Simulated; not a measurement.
## Mo (Im-3m): phonon-mediated transition temperature

What Tc do the phonons of Mo (Im-3m) give, and how does it depend on μ*? The cell shown first is a relaxed one, from steps not shown here.

Method: DFT PBE, scalar-relativistic, plane waves, PAW; PAW set soft_1.

**Measured values to reproduce.**

“Localization of electronic states resulting from electronic topological transitions in the Mo1-xRex alloys: A photoemission study” (2020, arxiv:2005.12835) quotes from earlier work for Mo (from earlier experiments): superconducting transition temperature (superconducting transition temperature, x = 0) 0.9 K.

Most raw output is cut from this account.

## Step 1: The cell after earlier relaxation steps

Symmetry: Im-3m, No. 229, cubic system. The conventional cell has a = 3.163 Å, b = 3.163 Å, c = 3.163 Å, α = 90.00°, β = 90.00°, γ = 90.00°. Nearest to Mo lie 8 Mo at 2.74 Å.

## Step 2: Electron–phonon run: q 6×6×6, k 18×18×18, scattering 24×24×24

The run that gives the couplings also evaluates McMillan's and Allen and Dynes's formulas and, where asked, the Eliashberg equations, over a range of μ*.

File input.yaml:

```yaml
crystal:
  lattice:
    - [-1.5816555256, 1.5816555256, 1.5816555256]
    - [1.5816555256, -1.5816555256, 1.5816555256]
    - [1.5816555256, 1.5816555256, -1.5816555256]
  atoms:
    - { symbol: Mo, position: [0.0, 0.0, 0.0] }
kpoints:
  mp_grid: { grid: [18, 18, 18] }
hamiltonian:
  xc: pbe
  pseudopotentials: { kind: paw, paw: { folder: soft_1 } }
scf:
  occupations: { method: methfessel_paxton, width: 0.2 }
output:
  eigenvalues: true
phonons:
  method: dfpt
  qmesh: [6, 6, 6]
  temperatures: { t_max: 1000, t_step: 50 }
  qpath:
    path:
      - [[0.0, 0.0, 0.0], [0.5, -0.5, 0.5], [0.0, 0.0, 0.5], [0.0, 0.0, 0.0], [0.25, 0.25, 0.25], [0.5, -0.5, 0.5]]
      - [[0.25, 0.25, 0.25], [0.0, 0.0, 0.5]]
    npoints: 6
  electrical_resistivity:
    mesh: [24, 24, 24]
    temperatures: [20.0, 50.0, 80.0, 100.0, 150.0, 200.0, 273.0, 300.0, 400.0, 500.0, 600.0, 800.0]
  superconductivity: { mesh: [24, 24, 24] }
```

The run is started by

```
$ dft run input.yaml --threads 16 --pin off --max-ram 92160MiB --backend cuda --events-out ev --progress --plain --runs-dir out --max-vram 78GiB
```

It took 69 s on 1 × NVIDIA GB200 with 16 threads of Arm Neoverse V2, shared host; peak memory 6.4 GiB; 8.9 min of CPU time.

Numbers from this step:

```yaml
volume_per_atom: 15.83 Å³/atom
metallic_on_mesh: yes
gap_on_the_k_mesh: 0 eV
zero_point_energy: 0.03428 eV/cell
share_of_imaginary_modes_in_the_plain_interpolation_between_solved_wavevectors: 0
highest_frequency_solved_or_plainly_interpolated: 262.7 cm⁻¹
debye_temperature_second_moment: 352 K
resistivity_at_300_k: 5.981 μΩ cm
coupling_constant_lambda: 0.4421
density_of_states_at_the_fermi_level: 0.301 states/eV a spin and cell
log_mean_phonon_energy_omega_log: 21.9 meV
transport_coupling_constant_lambda_tr: 0.4086, 0.4086, 0.4086 (xx, yy, zz)
drude_plasma_energy: 8.448, 8.448, 8.448 eV (xx, yy, zz)
resistivity_times_mean_free_path: 6.124, 6.124, 6.124 × 10⁻¹⁶ Ω m² (xx, yy, zz)
second_moment_phonon_energy_omega: 23.00 meV
coupling_lambda_by_branch: 0.201, 0.13, 0.112 (branches by rank of frequency)
```

An empty cell: under 1 mK by a formula, or no transition down to the floor of the Eliashberg search. Transition temperatures:

```csv
μ*,McMillan Tc (K),Allen–Dynes Tc (K),isotropic Fermi-surface Tc (K),isotropic full bandwidth Tc (K),anisotropic Fermi-surface Tc (K),anisotropic full bandwidth Tc (K),anisotropic narrow window Tc (K)
0.08,2.58,2.62,2.49,2.49,2.89,2.89,2.89
0.1,1.8,1.83,1.7,1.7,2.06,2.06,2.06
0.12,1.18,1.2,1.09,1.09,1.4,1.4,1.4
0.13,0.933,0.946,0.845,0.846,1.13,1.13,1.13
0.14,0.718,0.728,0.643,0.643,0.902,0.903,0.902
0.16,0.391,0.396,0.343,0.344,0.543,0.545,0.544
0.2,0.0704,0.0712,-,-,0.154,0.155,0.154
```

## Step 3: Electron–phonon run: q 6×6×6, k 24×24×24, scattering 32×32×32

The next rung changes the k mesh of the density and its response; the scattering mesh, which samples the Fermi surface.

Changes to input.yaml since step 2:

```diff
@@ -8,3 +8,3 @@
 kpoints:
-  mp_grid: { grid: [18, 18, 18] }
+  mp_grid: { grid: [24, 24, 24] }
 hamiltonian:
@@ -26,4 +26,4 @@
   electrical_resistivity:
-    mesh: [24, 24, 24]
+    mesh: [32, 32, 32]
     temperatures: [20.0, 50.0, 80.0, 100.0, 150.0, 200.0, 273.0, 300.0, 400.0, 500.0, 600.0, 800.0]
-  superconductivity: { mesh: [24, 24, 24] }
+  superconductivity: { mesh: [32, 32, 32] }
```

It took 1.9 min on 1 × NVIDIA GB200 with 16 threads; peak memory 7 GiB; 19 min of CPU time.

Numbers from this step:

```yaml
zero_point_energy: 0.03459 eV/cell
highest_frequency_solved_or_plainly_interpolated: 256.8 cm⁻¹
debye_temperature_second_moment: 354 K
resistivity_at_300_k: 5.781 μΩ cm
coupling_constant_lambda: 0.433
density_of_states_at_the_fermi_level: 0.2976 states/eV a spin and cell
log_mean_phonon_energy_omega_log: 21.95 meV
transport_coupling_constant_lambda_tr: 0.401, 0.401, 0.401 (xx, yy, zz)
drude_plasma_energy: 8.528, 8.528, 8.528 eV (xx, yy, zz)
resistivity_times_mean_free_path: 6.099, 6.099, 6.099 × 10⁻¹⁶ Ω m² (xx, yy, zz)
second_moment_phonon_energy_omega: 23.05 meV
coupling_lambda_by_branch: 0.197, 0.127, 0.11 (branches by rank of frequency)
```

An empty cell: under 1 mK by a formula, or no transition down to the floor of the Eliashberg search. Transition temperatures:

```csv
μ*,McMillan Tc (K),Allen–Dynes Tc (K),isotropic Fermi-surface Tc (K),isotropic full bandwidth Tc (K),anisotropic Fermi-surface Tc (K),anisotropic full bandwidth Tc (K),anisotropic narrow window Tc (K)
0.08,2.37,2.41,2.29,2.29,2.68,2.68,2.68
0.1,1.63,1.66,1.54,1.54,1.88,1.88,1.88
0.12,1.05,1.07,0.963,0.963,1.26,1.26,1.26
0.13,0.818,0.829,0.74,0.74,1.01,1.01,1.01
0.14,0.62,0.629,0.555,0.555,0.797,0.798,0.798
0.16,0.326,0.33,0.286,0.286,0.47,0.47,0.47
0.2,0.0521,0.0527,-,-,0.125,0.125,0.125
```

The value for the log mean phonon energy ħω_log stays at 21.9 meV, as in step 2 (changed since: k-mesh 24×24×24 and scattering mesh 32×32×32).

## Step 4: Coupling and resistivity: q 8×8×8, k 24×24×24, scattering 44×44×44

The next rung changes the q mesh, which sets the reach of the force constants and couplings; the scattering mesh, which samples the Fermi surface.

Changes to input.yaml since step 3:

```diff
@@ -18,3 +18,3 @@
   method: dfpt
-  qmesh: [6, 6, 6]
+  qmesh: [8, 8, 8]
   temperatures: { t_max: 1000, t_step: 50 }
@@ -26,4 +26,4 @@
   electrical_resistivity:
-    mesh: [32, 32, 32]
+    mesh: [44, 44, 44]
     temperatures: [20.0, 50.0, 80.0, 100.0, 150.0, 200.0, 273.0, 300.0, 400.0, 500.0, 600.0, 800.0]
-  superconductivity: { mesh: [32, 32, 32] }
+  superconductivity: { mesh: [44, 44, 44] }
```

It took 6.8 min on 1 × NVIDIA GB200 with 16 threads; peak memory 24 GiB; 66 min of CPU time.

This step gave:

| Item | Value |
| --- | --- |
| zero-point energy | 0.03463 eV/cell |
| resistivity at 300 K | 5.821 μΩ cm |
| coupling constant λ | 0.4352 |
| density of states at the Fermi level | 0.2996 states/eV a spin and cell |
| log mean phonon energy ħω_log | 21.96 meV |
| transport coupling constant λ_tr | 0.4014, 0.4014, 0.4014 (xx, yy, zz) |
| Drude plasma energy | 8.499, 8.499, 8.499 eV (xx, yy, zz) |
| resistivity times mean free path | 6.096, 6.096, 6.096 × 10⁻¹⁶ Ω m² (xx, yy, zz) |
| coupling λ by branch | 0.197, 0.127, 0.111 (branches by rank of frequency) |

An empty cell: under 1 mK by a formula, or no transition down to the floor of the Eliashberg search. Transition temperatures:

```csv
μ*,McMillan Tc (K),Allen–Dynes Tc (K),isotropic Fermi-surface Tc (K),isotropic full bandwidth Tc (K),anisotropic Fermi-surface Tc (K),anisotropic full bandwidth Tc (K),anisotropic narrow window Tc (K)
0.08,2.42,2.46,2.34,2.34,2.75,2.75,2.75
0.1,1.67,1.7,1.58,1.58,1.94,1.94,1.94
0.12,1.08,1.1,0.994,0.994,1.31,1.31,1.31
0.13,0.845,0.857,0.765,0.766,1.05,1.05,1.05
0.14,0.644,0.653,0.576,0.576,0.831,0.831,0.831
0.16,0.341,0.346,0.299,0.299,0.494,0.494,0.494
0.2,0.0562,0.0568,-,-,0.135,0.135,0.135
```

Eliashberg function α²F against phonon energy; read off at these points:

```csv
phonon energy (meV),α²F,α²F tr
1.0,0,0
2.0,2.5e-4,0
3.0,5.5e-4,1.0e-4
4.0,1.0e-3,2.5e-4
5.0,0.00160,5.5e-4
6.0,0.00240,0.00110
7.0,0.00334,0.00204
8.0,0.00474,0.00344
9.0,0.00693,0.00573
10.0,0.00968,0.00848
11.0,0.0123,0.0108
12.0,0.0153,0.0135
13.0,0.0190,0.0172
14.0,0.0238,0.0218
15.0,0.0311,0.0273
16.0,0.0454,0.0357
17.0,0.0781,0.0538
18.0,0.177,0.118
19.0,0.349,0.258
20.0,0.434,0.438
21.0,0.479,0.502
21.4,0.547,0.557
22.0,0.553,0.532
22.1,0.558,0.532
23.0,0.380,0.331
24.0,0.357,0.309
25.0,0.299,0.308
26.0,0.270,0.276
27.0,0.168,0.182
28.0,0.333,0.340
28.2,0.440,0.444
28.4,0.449,0.434
29.0,0.379,0.352
30.0,0.377,0.365
31.0,0.0679,0.0424
```

Anisotropic full-bandwidth solution, weighted at the Fermi level. Gaps:

```csv
mu*,T (K),mean gap (meV),5 % (meV),95 % (meV),mean Z
0.1,0.485,0.274,0.148,0.339,1.43
0.1,0.97,0.261,0.141,0.323,1.43
0.1,1.45,0.21,0.113,0.26,1.43
0.1,1.75,0.142,0.0761,0.176,1.44
0.13,0.263,0.145,0.0672,0.185,1.44
0.13,0.525,0.138,0.0637,0.176,1.44
0.13,0.788,0.111,0.051,0.142,1.44
0.13,0.945,0.0748,0.0344,0.0958,1.44
0.16,0.124,0.0663,0.0242,0.0884,1.44
0.16,0.247,0.0628,0.0229,0.0839,1.44
0.16,0.371,0.0504,0.0183,0.0674,1.44
0.16,0.445,0.034,0.0123,0.0455,1.44
```

dTc/da2F against phonon energy:

```csv
phonon energy (meV),dTc/da2F (K/meV)
1,-
2,4.99
3,4.18
4,3.60
5,3.18
6,2.85
7,2.58
8,2.37
9,2.18
10,2.02
11,1.88
12,1.76
13,1.66
14,1.56
15,1.47
16,1.40
17,1.33
18,1.27
19,1.21
20,1.16
21,1.11
22,1.06
23,1.02
24,0.976
25,0.939
26,0.905
27,0.873
28,0.842
29,0.813
30,0.787
31,0.762
```

Share of the Fermi-level states against lambda of a state:

```csv
lambda of a state,share of the Fermi-level states
0.255,0.0224
0.269,0.0294
0.284,0.0436
0.298,0.0432
0.313,0.0188
0.327,0.0414
0.342,0.0279
0.356,6.0e-4
0.371,0
0.385,0
0.400,0
0.414,0.0256
0.429,0.0458
0.443,0.0622
0.458,0.262
0.472,0.0701
0.487,0.076
0.501,0.117
0.516,0.0513
0.530,0.0304
0.545,0.0107
0.559,0.008
0.573,0.0094
0.588,0.0048
```

The coupling constant from the curve is λ = 0.43; modes below 22.4 meV give half. Distinct peaks of the Eliashberg function α²F (α²F) stand at 22.1 and 28.4 meV; the one at 22.1 meV is strongest.

## Step 5: Summary of results

```json
{
 "meshes": "q 8×8×8, k 24×24×24, scattering 44×44×44",
 "coupling constant λ": "0.435",
 "log mean phonon energy ħω_log": "22.0 meV",
 "Allen–Dynes Tc at μ* = 0.1": "1.7 K",
 "Allen–Dynes Tc at μ* = 0.13": "0.857 K",
 "anisotropic Eliashberg Tc at μ* = 0.1": "1.94 K",
 "anisotropic Eliashberg Tc at μ* = 0.13": "1.05 K"
}
```

What this shows: In the last run (PBE, q 8×8×8, k 24×24×24, scattering 44×44×44), with λ = 0.44 and ħω_log = 22.0 meV, Tc at μ* = 0.13 is 0.84 K by McMillan's formula, 0.86 K by Allen and Dynes's and 1.1 K by the anisotropic Eliashberg equations. Allen and Dynes's formula meets the measured 0.9 K at μ* near 0.13. Raising μ* from 0.10 to 0.16 lowers the Allen–Dynes value from 1.7 to 0.35 K. The mean gap at a quarter of Tc gives 2Δ/k_B Tc = 3.21, against 3.53 in weak-coupling theory. The gap spreads from 0.067 to 0.18 meV over nine tenths of the Fermi surface. By the run's own test the transition temperature is not converged in the fine mesh. The run's transport test calls it not converged in the mesh. λ of these runs moves by 1 to 3 % between their two finest meshes, and Tc by more, so small gaps between the runs or to the measured value rank nothing. Over the runs, λ takes the values 0.442, 0.433 and 0.435, in the order shown. μ* is a typed number, phonons are harmonic, and spin fluctuations are left out; at μ* = 0.13 McMillan's formula turns 1 % in λ into about 6.5 % in Tc.

Computed beside measured:

| quantity | measured | Allen–Dynes, PBE, q 6×6×6, fine 24×24×24 | Eliashberg, PBE, q 6×6×6, fine 24×24×24 | Allen–Dynes, PBE, q 6×6×6, fine 32×32×32 | Eliashberg, PBE, q 6×6×6, fine 32×32×32 | Allen–Dynes, PBE, q 8×8×8, fine 44×44×44 | Eliashberg, PBE, q 8×8×8, fine 44×44×44 |
| --- | --- | --- | --- | --- | --- | --- | --- |
| superconducting transition temperature (μ* = 0.13) (kelvin) | 0.9 | 0.95 (+5.1 %) | 1.13 (+25.6 %) | 0.83 (-7.9 %) | 1.01 (+12.2 %) | 0.86 (-4.8 %) | 1.05 (+16.7 %) |

Measured values from arxiv:2005.12835 (2020).

Verdict: For the superconducting transition temperature, of the levels listed nearest comes Allen–Dynes, PBE, q 8×8×8, fine 44×44×44 (-4.8 %, good agreement) and farthest Eliashberg, PBE, q 6×6×6, fine 24×24×24 (+25.6 %, a clear miss). Limits of convergence are named above.

[Logs are printed without paths, hosts, clocks, repeated set-up lines and the standing remarks that a program may print on its own settings, such as how far it seeks lower states.]

[Hosts, paths, dates, database ids (printed as entryN), source tags and the programs' standing remarks are cut or masked in the printed files.]
